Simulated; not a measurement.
# GdSi2Pt2: parallel and opposed starts

A self-consistent run ends on one state, which hangs on the start. Several orders of GdSi2Pt2 are therefore started and their energies compared.

Calculated with an electronic-structure code; LDA with U = 6 eV on Gd f; plane-wave spin-polarised DFT, collinear, default PAW files, self-consistent single point.

### Step 1. Starting point

Symmetry: I4/mmm, No. 139, tetragonal system. The conventional cell has a = 4.252 Å, b = 4.252 Å, c = 10.060 Å, α = 90.00°, β = 90.00°, γ = 90.00°. Nearest to Gd lie 8 Si at 3.29 Å and 10 Pt at 3.30 to 3.68 Å. Si has 4 Pt at 2.42 Å and 4 Si at 3.01 Å and 4 Gd at 3.29 Å nearest. Nearest to Pt lie 4 Si at 2.42 Å and 1 Pt at 2.70 Å and 5 Gd at 3.30 to 3.68 Å. Farther neighbours are not listed.

### Step 2. Order 1, typed as ferro +

The first start has every moment pointing the same way.

Contents of input.yaml:

```yaml
crystal:
  lattice:
    - [-2.125877, 2.125877, 5.030157]
    - [2.125877, -2.125877, 5.030157]
    - [2.125877, 2.125877, -5.030157]
  atoms:
    - { symbol: Gd, position: [0.0, 0.0, 0.0], spin: 7.0 }
    - { symbol: Si, position: [0.25, 0.75, 0.5] }
    - { symbol: Si, position: [0.75, 0.25, 0.5] }
    - { symbol: Pt, position: [0.634044, 0.634044, 0.0] }
    - { symbol: Pt, position: [0.365956, 0.365956, 0.0] }
magnetization:
  spin_polarized: true
kpoints:
  mp_grid: { grid: [12, 12, 12] }
hamiltonian:
  xc: lda
  hubbard:
    sites: [{ species: Gd, l: f, u_eff: 6.0 }]
    projectors: ortho-atomic
scf:
  occupations: { method: fermi_dirac, width: 0.15 }
  lower_state_search: "off"
checkpoint:
  write: ground.run
  compress: false
  write_wavefunctions: false
  write_every: 100000
```

Run with:

```console
dft run input.yaml --threads 4 --pin off --max-ram 8192MiB --backend cpu --events-out ev --progress --plain --runs-dir out
```

Numbers of over 12 decimals in the logs are rounded to 6 here.

The log of the run:

```text
band count auto-derived: 43, from the close of a first SCF at 42 (N_el = 62.0; filled up to band 31; 42 by the electrons, moments and atoms)
Engine: dft, aarch64-unknown-linux-gnu
Pseudopotentials: kind: paw
Pseudopotential: Gd, paw, valence charge 18, recommended cutoff 420 eV (normal), Gd.paw
Pseudopotential: Si, paw, valence charge 4, recommended cutoff 420 eV (normal), Si.paw
Pseudopotential: Pt, paw, valence charge 18, recommended cutoff 420 eV (normal), Pt.paw
Functional definition: SPW92
  exchange = slater_x
  correlation = pw_c
Crystal: 5 atoms, lattice volume = 90.932 Å³
Basis set: ecut = 420 eV, 1737 PW (Γ)
Bands: 42, of which v1, the nominal top of the filled ones, is band 31 counted from 1 (30 counted from 0)
Symmetry: 16 space group operations
Space group: I4/mmm (ITA 139), of the structure as read, at distance tolerance 4.5e-5 Å
Magnetic group: BNS 139.531 (UNI 1191), of the structure as read, at distance tolerance 4.5e-5 Å
k-points: 163 of 1728
Non-local potential: Gd, projectors of the file, l = 0: 3, l = 1: 2, l = 2: 2, l = 3: 3
Non-local potential: Si, projectors of the file, l = 0: 2, l = 1: 2, l = 2: 2
Non-local potential: Pt, projectors of the file, l = 0: 3, l = 1: 2, l = 2: 2, l = 3: 1
PAW form: soft (Blöchl's): semilocal exchange-correlation on the pseudo side does not see the compensation charge
PAW frozen core: Gd, regenerated for the run's functional, and the local potential with it (the file was generated under x = pbe(κ = 0.804, μ = 0.219515), c = pbe(β = 0.066725))
PAW frozen core: Si, regenerated for the run's functional, and the local potential with it (the file was generated under x = pbe(κ = 0.804, μ = 0.219515), c = pbe(β = 0.066725))
PAW frozen core: Pt, regenerated for the run's functional, and the local potential with it (the file was generated under x = pbe(κ = 0.804, μ = 0.219515), c = pbe(β = 0.066725))
PAW one-centre angular grid: Gd, 590 points (default); XC on 64 Gauss nodes
PAW one-centre angular grid: Si, 110 points (default); XC on 64 Gauss nodes
PAW one-centre angular grid: Pt, 590 points (default); XC on 64 Gauss nodes
Initial density: superposition of atomic densities (chi_scale 0.1, normalization cell, long waves kept (reshape's long-wave potential 0.00 eV rms))
Starting moments: Σ|m| = 7 μB on 1 of 5 sites
Initial wavefunctions: pseudopotential atomic-orbital guess
Functional: x = slater, c = lda
SCF iter   1: F=—  HF=-34841.679119 eV  |F-HF|=—  |Δ(HF+E_count)|=         —  Δρ=1.68e-1 (↑1.68e-1 ↓1.57e-1)  dr2=3.53e1  dr2_m=1.74e1  M=7.149 μB ∫|m|=7.398 μB  β_m=1.00  ethr=3.10e-3  ⟨swp⟩=6.0  Hψ=51808  notcnv=0
preconditioner: auto → Kerker (q_TF=auto, 2.560 Å⁻¹)  [metal: Δε(μ)=0.008 eV  Ē_g=9.333 eV  σ=0.150 eV  W_gap=0.01  n_scr=32 (ndim 8)  ℏωp=25.8 eV  f_vac=0.000  D(μ)=4.68/eV (n_scr^D=36)]
spin=Collinear: Kerker preconditioning applied to the charge; magnetization (m = ρ↑ − ρ↓) channel mixes plain (no charge-response kernel on spin).
SCF iter   2: F=—  HF=-34835.123623 eV  |F-HF|=—  |Δ(HF+E_count)|=    6.56e0  Δρ=5.30e-2 (↑3.21e-2 ↓5.30e-2)  dr2=4.00e0  dr2_m=7.70e-1  M=7.178 μB ∫|m|=7.386 μB  β_m=1.00  ethr=3.10e-3  ⟨swp⟩=3.3  Hψ=31436  notcnv=0  defer=1
SCF iter   3: F=—  HF=-34835.781515 eV  |F-HF|=—  |Δ(HF+E_count)|=   6.58e-1  Δρ=1.37e-2 (↑1.08e-2 ↓1.37e-2)  dr2=3.97e-1  dr2_m=8.22e-3  M=7.145 μB ∫|m|=7.299 μB  β_m=1.00  ethr=3.10e-3  ⟨swp⟩=2.5  Hψ=26315  notcnv=0
SCF iter   4: F=—  HF=-34837.441161 eV  |F-HF|=—  |Δ(HF+E_count)|=    1.66e0  Δρ=6.85e-3 (↑6.85e-3 ↓6.80e-3)  dr2=1.35e-1  dr2_m=1.55e-4  M=7.136 μB ∫|m|=7.261 μB  β_m=0.30  ethr=6.40e-4  ⟨swp⟩=2.0  Hψ=23350  notcnv=0
SCF iter   5: F=—  HF=-34838.345854 eV  |F-HF|=—  |Δ(HF+E_count)|=   9.05e-1  Δρ=2.71e-3 (↑2.71e-3 ↓2.57e-3)  dr2=1.98e-2  dr2_m=3.15e-3  M=7.133 μB ∫|m|=7.251 μB  β_m=1.00  ethr=2.17e-4  ⟨swp⟩=2.2  Hψ=24791  notcnv=0  defer=2
SCF iter   6: F=—  HF=-34838.731912 eV  |F-HF|=—  |Δ(HF+E_count)|=   3.86e-1  Δρ=1.11e-3 (↑1.11e-3 ↓9.92e-4)  dr2=5.51e-3  dr2_m=6.70e-5  M=7.135 μB ∫|m|=7.248 μB  β_m=1.00  ethr=3.19e-5  ⟨swp⟩=2.0  Hψ=19886  notcnv=0  defer=2
SCF iter   7: F=—  HF=-34838.936878 eV  |F-HF|=—  |Δ(HF+E_count)|=   2.05e-1  Δρ=1.02e-3 (↑1.00e-3 ↓1.02e-3)  dr2=4.17e-3  dr2_m=1.90e-5  M=7.136 μB ∫|m|=7.248 μB  β_m=0.30  ethr=8.89e-6  ⟨swp⟩=2.0  Hψ=24356  notcnv=0  defer=2
Mixer restart at iter 7: flushing history
spin-set hold released at iteration 7 (site moments contracting): the magnetisation degrees of freedom join the quasi-Newton model from the next iteration; the mixer history was flushed
SCF iter   8: F=—  HF=-34839.035313 eV  |F-HF|=—  |Δ(HF+E_count)|=   9.84e-2  Δρ=8.06e-4 (↑3.33e-4 ↓8.06e-4)  dr2=9.81e-4  dr2_m=1.01e-4  M=7.135 μB ∫|m|=7.245 μB  β_m=0.63  ethr=6.73e-6  ⟨swp⟩=2.0  Hψ=22450  notcnv=0  defer=2
SCF iter   9: F=—  HF=-34839.134157 eV  |F-HF|=—  |Δ(HF+E_count)|=   9.88e-2  Δρ=3.96e-4 (↑2.01e-4 ↓3.96e-4)  dr2=1.18e-4  dr2_m=5.94e-5  M=7.134 μB ∫|m|=7.239 μB  β_m=0.59  ethr=1.58e-6  ⟨swp⟩=2.0  Hψ=23244  notcnv=0  defer=2
SCF iter  10: F=—  HF=-34839.134178 eV  |F-HF|=—  |Δ(HF+E_count)|=   2.06e-5  Δρ=2.67e-4 (↑2.67e-4 ↓1.44e-4)  dr2=3.74e-5  dr2_m=3.24e-5  M=7.134 μB ∫|m|=7.239 μB  β_m=0.72  ethr=1.91e-7  ⟨swp⟩=2.0  Hψ=22800  notcnv=0  defer=2
SCF iter  11: F=—  HF=-34839.134180 eV  |F-HF|=—  |Δ(HF+E_count)|=   2.30e-6  Δρ=5.24e-5 (↑5.03e-5 ↓5.24e-5)  dr2=6.85e-6  dr2_m=1.47e-6  M=7.135 μB ∫|m|=7.240 μB  β_m=0.84  ethr=6.03e-8  ⟨swp⟩=2.0  Hψ=19646  notcnv=0  defer=3
SCF iter  12: F=—  HF=-34839.134177 eV  |F-HF|=—  |Δ(HF+E_count)|=   3.27e-6  Δρ=1.42e-5 (↑1.40e-5 ↓1.42e-5)  dr2=1.43e-6  dr2_m=3.25e-9  M=7.135 μB ∫|m|=7.240 μB  β_m=0.92  ethr=1.11e-8  ⟨swp⟩=2.1  Hψ=19862  notcnv=0  defer=3
SCF iter  13: F=—  HF=-34839.134177 eV  |F-HF|=—  |Δ(HF+E_count)|=   2.69e-7  Δρ=8.89e-6 (↑8.89e-6 ↓8.78e-6)  dr2=5.07e-7  dr2_m=3.48e-10  M=7.135 μB ∫|m|=7.240 μB  β_m=0.91  ethr=2.30e-9  ⟨swp⟩=2.0  Hψ=21200  notcnv=0  defer=3
SCF iter  14: F=-34839.134176 eV  HF=-34839.134176 eV  |F-HF|=1.92e-8  |Δ(HF+E_count)|=   9.71e-8  Δρ=2.31e-6 (↑1.69e-6 ↓2.31e-6)  dr2=2.88e-8  dr2_m=3.66e-10  M=7.135 μB ∫|m|=7.240 μB  ethr=1.61e-10  ⟨swp⟩=2.4  Hψ=41076  notcnv=0
SCF 1, on 42 bands, converged in 14 iterations: F = -34839.134176 eV; the run's SCF on all bands comes behind
  greatest PAW one-centre occupation: 1.000 electrons in one spin orbital (limit 2), on the Pt atom at site 4 (counted from 0), in its partial waves of l = 0
The result of the SCF on 42 bands, without forces or a stress, told ahead of the SCF on all bands, whose result is the run's:
SCF converged after 14 iterations
Magnetization: 7.1349 μB (34.5675 up, 27.4325 down)
Absolute magnetization: 7.2399 μB (∫|ρ↑−ρ↓|, with the PAW one-centre terms)
Spin contamination: 0.0982 ħ² per cell (⟨S²⟩ above its minimum at these occupations)
Per-site moments (μB) at R_I (Å): [(7.094128, 1.358433), (-0.00809735, 1.000276), (-0.00809735, 1.000276), (-0.012645, 1.000276), (-0.012645, 1.000276)]
Free energy (F): -34839.134176 eV
Harris-Foulkes:  -34839.134176 eV  (|F-HF|=1.92e-8)
Internal energy: -34838.993118 eV  (E = F + TS)
E sigma→0 (E₀):  -34839.063647 eV
Entropy (-TS):   -0.141058 eV (-28.212 meV/atom)
Fermi energy:    15.426455 eV
--- Per-component energies (eV) ---
  E_band       = -500.593380
  E_kinetic    = 1767.383655
  E_local      = -6337.964745  (includes V_loc(G=0)·N_el)
  E_nonlocal   = 752.631253
  E_hartree    = 2500.087236
  E_xc         = -866.828601
  E_vxc        = -958.928351  (∫ρ·V_xc dr)
  E_hubbard    = 0.107677  (on-site DFT+U / exact-exchange correction)
  E_vhub       = -20.850129  (the Hubbard potential's part of the band-sum identity)
  E_paw        = -25571.071660  (= ΣΔE_a)
  E_vpaw       = -703.041234  (= ΣTr[D̂ρ^β])
  E_aug_tail   = 0.000361  (compensation charges beyond the density's cutoff)
  E_ewald      = -7085.713728
  E_core_change = 2.375434  (= ΣΔE_core)
  E_smearing   = -0.141058  (= −TS)
  E_closure    = 0.000000  (closes the sum)
  Σ components = -34839.134176   (vs F -34839.134176, Δ=0.00e0)
--- Band table (eV; the first three rows and the last of 326) ---
  k-point 0 ↑: bands = [... 27 lower, 11.0396, 11.0396, 12.1183, 12.4270, 14.0765, 14.8617, 14.8617, 16.3894, ... 7 higher]
  k-point 1 ↑: bands = [... 27 lower, 11.0148, 11.0565, 12.0858, 12.7071, 13.7881, 14.7379, 15.3802, 16.0476, ... 7 higher]
  k-point 2 ↑: bands = [... 27 lower, 11.0778, 11.0994, 12.0534, 13.1913, 13.4722, 14.4214, 15.3767, 15.4840, ... 7 higher]
  k-point 162 ↓: bands = [... 27 lower, 16.3026, 16.7487, 16.7487, 17.1012, 17.8759, 17.9307, 17.9908, 17.9908, ... 7 higher]
Of that result alone: the search or the solves at the SCF's close seem to have found levels that the self-consistency loop had missed (the run counts 1). By its estimate they hold under 1e-12 electrons; where the run keeps them, the occupations were computed again with them
Bands: 43, of which v1, the nominal top of the filled ones, is band 31 counted from 1 (30 counted from 0)
Initial density: handed on by an earlier stage of this run
Starting moments: Σ|m| = 7 μB on 1 of 5 sites; this step starts from the density that it was given
iter 1 solved again at ethr=2.50e-7 eV; its pass at ethr=3.10e-3 eV (dr2=1.55e-4 eV) is discarded
SCF iter   1: F=—  HF=-34839.134175 eV  |F-HF|=—  |Δ(HF+E_count)|=         —  Δρ=2.37e-6 (↑1.71e-6 ↓2.37e-6)  dr2=3.01e-8  dr2_m=4.55e-10  M=7.135 μB ∫|m|=7.240 μB  β_m=0.30  ethr=2.50e-7  ⟨swp⟩=3.1  Hψ=93109  notcnv=0
eigensolver tolerance schedule: the retry pair's looser diagonalisation over-reported the residual by 5139.63 of it (diagonalisation noise at 0.71 of the residual, at the tolerance the schedule requests for it); recorded, not acted on — ethr = c·dr2/N_el stays at c = 1.0e-1
preconditioner: auto → Kerker (q_TF=auto, 2.560 Å⁻¹)  [metal: Δε(μ)=0.014 eV  Ē_g=10.586 eV  σ=0.150 eV  W_gap=0.02  n_scr=32 (ndim 8)  ℏωp=25.8 eV  f_vac=0.000  D(μ)=1.88/eV (n_scr^D=10)]
spin=Collinear: Kerker preconditioning applied to the charge; magnetization (m = ρ↑ − ρ↓) channel mixes plain (no charge-response kernel on spin).
SCF iter   2: F=—  HF=-34839.134176 eV  |F-HF|=—  |Δ(HF+E_count)|=   1.01e-6  Δρ=1.73e-6 (↑1.34e-6 ↓1.73e-6)  dr2=1.83e-8  dr2_m=1.67e-10  M=7.135 μB ∫|m|=7.240 μB  β_m=0.65  ethr=4.86e-11  ⟨swp⟩=7.2  Hψ=51588  notcnv=0
SCF iter   3: F=-34839.134176 eV  HF=-34839.134176 eV  |F-HF|=2.23e-9  |Δ(HF+E_count)|=   3.04e-9  Δρ=7.66e-7 (↑7.66e-7 ↓6.35e-7)  dr2=3.53e-9  dr2_m=4.39e-11  M=7.135 μB ∫|m|=7.240 μB  ethr=2.95e-11  ⟨swp⟩=1.0  Hψ=36268  notcnv=0
SCF 2 converged in 3 iterations: F = -34839.134176 eV  dr2 = 3.53e-9
SCF converged after 17 iterations (14 of them on 42 bands)
Magnetization: 7.1349 μB (34.5675 up, 27.4325 down)
Absolute magnetization: 7.2399 μB (∫|ρ↑−ρ↓|, with the PAW one-centre terms)
Spin contamination: 0.0982 ħ² per cell (⟨S²⟩ above its minimum at these occupations)
Per-site moments (μB) at R_I (Å): [(7.094124, 1.358433), (-0.00809709, 1.000276), (-0.00809709, 1.000276), (-0.012645, 1.000276), (-0.012645, 1.000276)]
Free energy (F): -34839.134176 eV
Harris-Foulkes:  -34839.134176 eV  (|F-HF|=2.23e-9)
Internal energy: -34838.993118 eV  (E = F + TS)
E sigma→0 (E₀):  -34839.063647 eV
Entropy (-TS):   -0.141058 eV (-28.212 meV/atom)
Fermi energy:    15.426451 eV
--- Per-component energies (eV) ---
  E_band       = -500.592446
  E_kinetic    = 1767.383808
  E_local      = -6337.965185  (includes V_loc(G=0)·N_el)
  E_nonlocal   = 752.631542
  E_hartree    = 2500.087198
  E_xc         = -866.828553
  E_vxc        = -958.928295  (∫ρ·V_xc dr)
  E_hubbard    = 0.107671  (on-site DFT+U / exact-exchange correction)
  E_vhub       = -20.850138  (the Hubbard potential's part of the band-sum identity)
  E_paw        = -25571.071666  (= ΣΔE_a)
  E_vpaw       = -703.041068  (= ΣTr[D̂ρ^β])
  E_aug_tail   = 0.000361  (compensation charges beyond the density's cutoff)
  E_ewald      = -7085.713728
  E_core_change = 2.375434  (= ΣΔE_core)
  E_smearing   = -0.141058  (= −TS)
  E_closure    = 0.000000  (closes the sum)
  Σ components = -34839.134176   (vs F -34839.134176, Δ=0.00e0)
--- Band table (eV; the first three rows and the last of 326) ---
  k-point 0 ↑: bands = [... 27 lower, 11.0396, 11.0396, 12.1183, 12.4270, 14.0764, 14.8617, 14.8617, 16.3895, ... 8 higher]
  k-point 1 ↑: bands = [... 27 lower, 11.0148, 11.0565, 12.0857, 12.7071, 13.7880, 14.7379, 15.3802, 16.0476, ... 8 higher]
  k-point 2 ↑: bands = [... 27 lower, 11.0778, 11.0994, 12.0534, 13.1913, 13.4721, 14.4214, 15.3767, 15.4840, ... 8 higher]
  k-point 162 ↓: bands = [... 27 lower, 16.3026, 16.7487, 16.7487, 17.1013, 17.8761, 17.9309, 17.9910, 17.9910, ... 8 higher]
Occupation matrices written to <dir>
```

Run time: 45 s. Hardware: 4 threads of Arm Neoverse V1, shared host; peak memory 1.2 GiB; 2.9 min of CPU time.

Reading the cycles: dr2 is the Hartree energy of the density residual (eV), the measure of convergence; HF is the Harris–Foulkes estimate of the energy, which meets the free energy F at convergence.

Site moment by atom:

```
atom  site moment (μB)
 Gd1              7.09
 Si2             -0.01
 Si3             -0.01
 Pt4             -0.01
 Pt5             -0.01
```

The run ends ferromagnetic, with moments up to 7.09 μB.

### Step 3. Order 2, typed as antiferro q=(0,0,1/2) +−

Wavevectors q are in fractions of the reciprocal vectors of the first cell as typed.

Now an order with opposed moments, at the same cutoff and smearing.

This order needs a doubled cell of 10 atoms.

input.yaml, the sections that differ from step 2:

```yaml
crystal:
  lattice:
    - [-2.125877, 2.125877, 5.030157]
    - [2.125877, -2.125877, 5.030157]
    - [4.251754, 4.251754, -10.060314]
  atoms:
    - { symbol: Gd, position: [0.0, 0.0, 0.0], spin: 7.0 }
    - { symbol: Gd, position: [0.0, 0.0, 0.5], spin: -7.0 }
    - { symbol: Si, position: [0.25, 0.75, 0.25] }
    - { symbol: Si, position: [0.25, 0.75, 0.75] }
    - { symbol: Si, position: [0.75, 0.25, 0.25] }
    - { symbol: Si, position: [0.75, 0.25, 0.75] }
    - { symbol: Pt, position: [0.634044, 0.634044, 0.0] }
    - { symbol: Pt, position: [0.634044, 0.634044, 0.5] }
    - { symbol: Pt, position: [0.365956, 0.365956, 0.0] }
    - { symbol: Pt, position: [0.365956, 0.365956, 0.5] }
kpoints:
  mp_grid: { grid: [12, 12, 6] }
# magnetization, hamiltonian, scf, checkpoint: as in step 2
```

The log of the run:

```text
[...]
Crystal: 10 atoms, lattice volume = 181.864 Å³
Basis set: ecut = 420 eV, 3515 PW (Γ)
Bands: 83, of which v1, the nominal top of the filled ones, is band 62 counted from 1 (61 counted from 0)
Symmetry: 8 space group operations
[...]
k-points: 154 of 864
[...]
Starting moments: Σ|m| = 14 μB on 2 of 10 sites
Starting magnetic order: antiferromagnet; a translation exchanges its spin sublattices: spin-degenerate at every k-point
[...]
SCF iter   1: F=—  HF=-69683.436239 eV  |F-HF|=—  |Δ(HF+E_count)|=         —  Δρ=1.62e-1 (↑1.62e-1 ↓1.62e-1)  dr2=7.06e1  dr2_m=3.45e1  M=0.000 μB ∫|m|=14.680 μB  β_m=1.00  ethr=3.10e-3  ⟨swp⟩=5.6  Hψ=48093  notcnv=0
[...]
SCF iter  14: F=-69678.272565 eV  HF=-69678.272565 eV  |F-HF|=3.92e-8  |Δ(HF+E_count)|=   1.83e-7  Δρ=2.03e-6 (↑2.03e-6 ↓2.03e-6)  dr2=5.92e-8  dr2_m=6.97e-10  M=0.000 μB ∫|m|=14.492 μB  ethr=8.06e-11  ⟨swp⟩=3.4  Hψ=40583  notcnv=0
SCF 1, on 83 bands, converged in 14 iterations: F = -69678.272565 eV; the run's SCF on all bands comes behind
[...]
SCF converged after 14 iterations
Magnetization: 0.0000 μB (62.0000 up, 62.0000 down)
Absolute magnetization: 14.4957 μB (∫|ρ↑−ρ↓|, with the PAW one-centre terms)
[...]
Per-site moments (μB) at R_I (Å): [(7.101997, 1.358433), (-7.101997, 1.358433), (-2.6371780309202855e-17, 1.000276), (-1.886253361146598e-16, 1.000276), (2.5024967705126765e-17, 1.000276), (-2.2586081534724783e-16, 1.000276), (-0.00351066, 1.000276), (0.00351066, 1.000276), (-0.00351066, 1.000276), (0.00351066, 1.000276)]
Free energy (F): -69678.272565 eV
[...]
Internal energy: -69677.990644 eV  (E = F + TS)
E sigma→0 (E₀):  -69678.131604 eV
Entropy (-TS):   -0.281921 eV (-28.192 meV/atom)
Fermi energy:    15.426896 eV
[...]
--- Band table (eV; the first three rows and the last of 308) ---
  k-point 0 ↑: bands = [... 58 lower, 13.4779, 14.0551, 14.2006, 14.9679, 14.9737, 16.4177, 16.5902, 17.8497, ... 17 higher]
  k-point 1 ↑: bands = [... 58 lower, 13.7039, 13.7988, 14.2103, 14.8274, 15.4446, 16.2030, 16.5829, 17.1562, ... 17 higher]
  k-point 2 ↑: bands = [... 58 lower, 14.1187, 14.2139, 14.4868, 14.6685, 15.4878, 15.5348, 15.9384, 17.0267, ... 17 higher]
  k-point 153 ↓: bands = [... 58 lower, 13.0016, 14.6492, 14.9245, 15.8679, 15.9511, 16.5206, 16.9546, 17.4004, ... 17 higher]
Bands: 85, of which v1, the nominal top of the filled ones, is band 62 counted from 1 (61 counted from 0)
[...]
SCF iter   3: F=-69678.272565 eV  HF=-69678.272565 eV  |F-HF|=5.70e-9  |Δ(HF+E_count)|=   6.33e-9  Δρ=7.69e-7 (↑7.69e-7 ↓7.69e-7)  dr2=8.16e-9  dr2_m=1.34e-10  M=0.000 μB ∫|m|=14.492 μB  ethr=3.14e-11  ⟨swp⟩=1.0  Hψ=34225  notcnv=0
SCF 2 converged in 3 iterations: F = -69678.272565 eV  dr2 = 8.16e-9
SCF converged after 17 iterations (14 of them on 83 bands)
Magnetization: 0.0000 μB (62.0000 up, 62.0000 down)
Absolute magnetization: 14.4957 μB (∫|ρ↑−ρ↓|, with the PAW one-centre terms)
[...]
Per-site moments (μB) at R_I (Å): [(7.101994, 1.358433), (-7.101994, 1.358433), (-6.37840676399653e-19, 1.000276), (-1.8001196560751044e-16, 1.000276), (3.413786423484258e-17, 1.000276), (-1.9356835388758228e-16, 1.000276), (-0.00351058, 1.000276), (0.00351058, 1.000276), (-0.00351058, 1.000276), (0.00351058, 1.000276)]
Free energy (F): -69678.272565 eV
[...]
Internal energy: -69677.990644 eV  (E = F + TS)
E sigma→0 (E₀):  -69678.131604 eV
Entropy (-TS):   -0.281921 eV (-28.192 meV/atom)
Fermi energy:    15.426893 eV
[...]
--- Band table (eV; the first three rows and the last of 308) ---
  k-point 0 ↑: bands = [... 58 lower, 13.4779, 14.0551, 14.2006, 14.9679, 14.9737, 16.4177, 16.5902, 17.8498, ... 19 higher]
  k-point 1 ↑: bands = [... 58 lower, 13.7039, 13.7988, 14.2103, 14.8273, 15.4446, 16.2030, 16.5828, 17.1562, ... 19 higher]
  k-point 2 ↑: bands = [... 58 lower, 14.1187, 14.2139, 14.4868, 14.6684, 15.4878, 15.5348, 15.9384, 17.0266, ... 19 higher]
  k-point 153 ↓: bands = [... 58 lower, 13.0016, 14.6492, 14.9245, 15.8679, 15.9511, 16.5206, 16.9546, 17.4004, ... 19 higher]
Occupation matrices written to <dir>
```

Elapsed: 1.7 min, on 4 threads; peak memory 3.4 GiB; 6.7 min of CPU time.

Site moment by atom:

```
atom  site moment (μB)
 Gd1              7.10
 Gd2             -7.10
 Si3              0.00
 Si4              0.00
 Si5              0.00
 Si6              0.00
 Pt7              0.00
 Pt8              0.00
 Pt9              0.00
Pt10              0.00
```

The run ends antiferromagnetic, with moments up to 7.10 μB, 0.421 meV an atom below the first run in free energy.

(Part 1 of 2 ends here.)

[Logs and program files are shortened in this print: banners, set-up blocks, solver, clock and traceback lines can be left out without a mark of their own.]

[Logs are printed without paths, hosts, clocks, repeated set-up lines and the standing remarks that a program may print on its own settings, such as how far it seeks lower states.]

[Hosts, paths, dates, database ids (printed as entryN), source tags and the programs' standing remarks are cut or masked in the printed files.]

[Where a cell is said to come from a database of computed structures, the database is the Materials Project.]
